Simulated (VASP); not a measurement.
# Strain energy and volume change of a dilatation centre in zinc-blende InP

**Wanted:** the elastic cost of an impurity that is too large for its site in InP, and the swelling it causes. The cost bears on how much of the impurity the crystal can dissolve, and the swelling on the lattice parameter of a doped layer. Zinc-blende InP is elastically far from isotropic, so the memo also asks how much an isotropic formula gets wrong.

## Model

The defect is a region of volume Ω that, if cut free, would expand by the linear strain δ in every direction. It is given the elastic constants of the host. This is Eshelby's inclusion. It assumes linear elasticity, a continuum down to the size of one atom, and a host much larger than the defect.

Let θ(k) be the Fourier transform of the function that is 1 inside the region and 0 outside. Once the displacements have relaxed, the energy is

E = ½ ∫ B(n) |θ(k)|² d³k/(2π)³, with n = k/|k|

B(n) = 9Kδ² − (3Kδ)² n·Γ(n)·n

Here K is the bulk modulus and Γ(n) is the inverse of the matrix C_ijkl n_j n_l. The first term of B is the cost with all displacement blocked, and the second is what relaxation gives back.

In an isotropic medium n·Γ·n = 1/(K + 4G/3) for every n, with G the shear modulus. B is then constant, and since ∫ |θ(k)|² d³k/(2π)³ = Ω,

E = 6KGδ²Ω/(K + 4G/3)

whatever the shape of the region. In a cubic crystal B depends on direction, and shape begins to matter.

| quantity | symbol | value | unit | origin |
| --- | --- | --- | --- | --- |
| elastic constant C₁₁ | C_11 | 91.92 | GPa | computed [1] |
| elastic constant C₁₂ | C_12 | 51.94 | GPa | computed [1] |
| elastic constant C₄₄ | C_44 | 42.30 | GPa | computed [1] |
| volume assigned to the defect: the mean volume per atom | Ω | 25.56 | Å³ | from the cell |
| linear misfit of that volume | δ | 0.08 | – | chosen condition |
| temperature | T | 900 | K | chosen condition |
| distance from the defect | r | 10 | Å | chosen condition |

[1] Computed: VASP 6.6.1, plane waves and PAW, Kohn-Sham DFT, PBE with D3(BJ).

Constants: 160.22 GPa per eV/Å³; k_B = 8.6173×10⁻⁵ eV/K.

The misfit is a chosen value and stands for no particular impurity.

## Moduli

K = (C₁₁ + 2C₁₂)/3 = (91.92 + 2 × 51.94)/3 = 65.27 GPa

A cubic crystal has a single K but no single G. The Voigt average assumes uniform strain and the Reuss average uniform stress. With C₁₁ − C₁₂ = 39.98 GPa they are

G_V = (C₁₁ − C₁₂ + 3C₄₄)/5 = (39.98 + 3 × 42.30)/5 = 33.38 GPa

G_R = 5(C₁₁ − C₁₂)C₄₄/[4C₄₄ + 3(C₁₁ − C₁₂)] = 5 × 39.98 × 42.30/(4 × 42.30 + 3 × 39.98) = 29.24 GPa

The Zener ratio, which is 1 for an isotropic crystal, is

A = 2C₄₄/(C₁₁ − C₁₂) = 2 × 42.30/39.98 = 2.12

## Isotropic energy

Dividing by 160.22 GPa per eV/Å³ turns GPa·Å³ into eV:

E_V = 6 × 65.27 × 33.38 × 0.08² × 25.56/(65.27 + 4 × 33.38/3)/160.22 = 0.122 eV

E_R = 6 × 65.27 × 29.24 × 0.08² × 25.56/(65.27 + 4 × 29.24/3)/160.22 = 0.112 eV

At 900 K the Voigt energy alone multiplies the solubility by

f = exp(−E_V/k_BT) = exp[−0.122/(8.6173×10⁻⁵ × 900)] = 0.207

relative to an impurity with the same chemistry and no misfit.

## Volume change and displacement

In a finite crystal with free surfaces the mean stress is zero, so the whole stress-free expansion appears as a change of volume:

ΔV = 3δΩ = 3 × 0.08 × 25.56 = 6.13 Å³

This holds for the cubic crystal too and needs no shear modulus. For a small fraction x of defects per atom, ΔV/V = 3δx, so the lattice parameter changes by Δa/a = δx.

In an infinite isotropic medium the surface of the region sweeps out only the share K/(K + 4G/3) of ΔV. The field outside has no dilatation, so the same volume crosses every larger sphere and u falls as 1/r². At 10 Å, with G_V,

u = ΔV · K/(K + 4G_V/3)/(4πr²) = 6.13 × 65.27/109.8/(4π × 10²) = 0.0029 Å

The free surfaces of a real sample supply the rest of ΔV.

## Cubic energy

For a thin plate, θ(k) is concentrated along the plate normal n, and E = ½B(n)Ω. Along the three symmetry directions n·Γ·n = 1/M, where M is the longitudinal modulus:

E(n) = (9/2)Kδ²Ω(1 − K/M)/160.22

M[100] = C₁₁

M[110] = (C₁₁ + C₁₂ + 2C₄₄)/2

M[111] = (C₁₁ + 2C₁₂ + 4C₄₄)/3

Energy for a thin plate normal to n, ½B(n)Ω, along three directions (from the longitudinal moduli along these directions):

| n | E (eV) |
| --- | --- |
| [100] | 0.0869 |
| [110] | 0.129 |
| [111] | 0.139 |

For a sphere |θ(k)|² has no preferred direction, so E = ½⟨B⟩Ω, with the average taken over all directions. To repeat it numerically, choose directions evenly spread over the sphere. For each one build the matrix with diagonal elements C₁₁n_i² + C₄₄(1 − n_i²) and off-diagonal elements (C₁₂ + C₄₄)n_i n_j. Invert it, form B(n), and average, refining the set of directions until the third figure of E is steady.

| quantity | this estimate | held against | unit | estimate less reference |
| --- | --- | --- | --- | --- |
| energy with the Voigt modulus | 0.122 | 0.116 (a) | eV | +0.0060 (+5.2 %) |
| energy with the Reuss modulus | 0.112 | 0.116 (a) | eV | −0.0040 (−3.4 %) |

(a) Numerical average of B(n) over all directions with the cubic constants.

## Answer and doubt

The energy to use for a compact defect is the cubic average, 0.116 eV. The reference is itself a continuum calculation with the same constants, misfit and volume, so the differences come only from replacing the directional response by one shear modulus. The Voigt modulus is too stiff for this purpose and overshoots by about 5 %; the Reuss modulus is too soft and falls about 3 % short.

Anisotropy matters much more once defects gather into a coherent layer. The plate energy per defect volume rises by a factor of roughly 1.6 from [100] to [111], where an isotropic medium would show no change at all. Misfitting material therefore pays least as platelets on {100} planes.

Larger doubts lie in the inputs. The energy goes as δ², so an error of 0.01 in the misfit shifts it by about 25 %. It is proportional to the elastic constants as a set, and constants at this level of theory are commonly wrong by roughly 5–10 %. They also refer to 0 K; a crystal at 900 K is softer, which lowers the energy, probably by a similar amount. Linear elasticity is only a rough guide for a single atom with a misfit of several per cent, because the impurity has its own stiffness and the nearest bonds respond anharmonically.

To do better for a named impurity, relax it in a large supercell, which gives its volume change and its bonding and charge energies together. Alternatively, measure lattice parameter against concentration to obtain δ. Elastic constants measured near the growth temperature would remove the 0 K assumption.

## Use

For solubility, the number serves to screen candidate impurities by size. At 900 K an energy error of 15 % changes f by a factor of about 1.3, which a ranking can bear. Using the cubic average instead of E_V raises f by only about 8 %. A doping target cannot rest on f, because the chemical terms also enter the exponent.

For X-ray work, Δa/a = δx predicts a shift of 8×10⁻⁵ for one defect per thousand atoms in a relaxed crystal. Its relative error is simply that of δ, so a 10 % doubt in the misfit gives a 10 % doubt in the concentration read from the shift. A layer clamped to its substrate needs a correction for the blocked in-plane expansion, and an electrically active dopant one for the effect of its free carriers on the lattice.

Wall times in the study that this comes from, which may hold more runs than are used here (VASP, InP, 2 atoms), all on 2 MPI ranks of AMD EPYC 7R43 (Zen 3), shared host:

| run | level | k-mesh | cutoff | runs | wall time |
| --- | --- | --- | --- | --- | --- |
| cell relaxation | PBE+D3(BJ) | 7×7×7 | 400 eV | 2 | 9.6 to 16 s each |
| SCF | PBE+D3(BJ) | 7×7×7 | 400 eV | 2 | 8.2 to 8.8 s each |
| SCF and bands | PBE+D3(BJ) | 7×7×7 | 400 eV | 1 | 48 s |
| SCF and DOS | PBE+D3(BJ) | 10×10×10 | 400 eV | 1 | 19 s |
| finite displacements and strains | PBE+D3(BJ) | 7×7×7 | 500 eV | 1 | 5.4 min |
| SCF and optical response | PBE+D3(BJ) | 10×10×10 | 400 eV | 1 | 25 s |
| SCF and bands | PBE+D3(BJ), spin-orbit | 5×5×5 | 400 eV | 1 | 2.7 min |
| SCF | PBE | 4×4×4 | 400 eV | 1 | 4.6 s |
| SCF and bands | HSE06 | 4×4×4 | 400 eV | 1 | 8.2 min |

[Starting structures of one or more of these runs were taken from the Crystallography Open Database.]
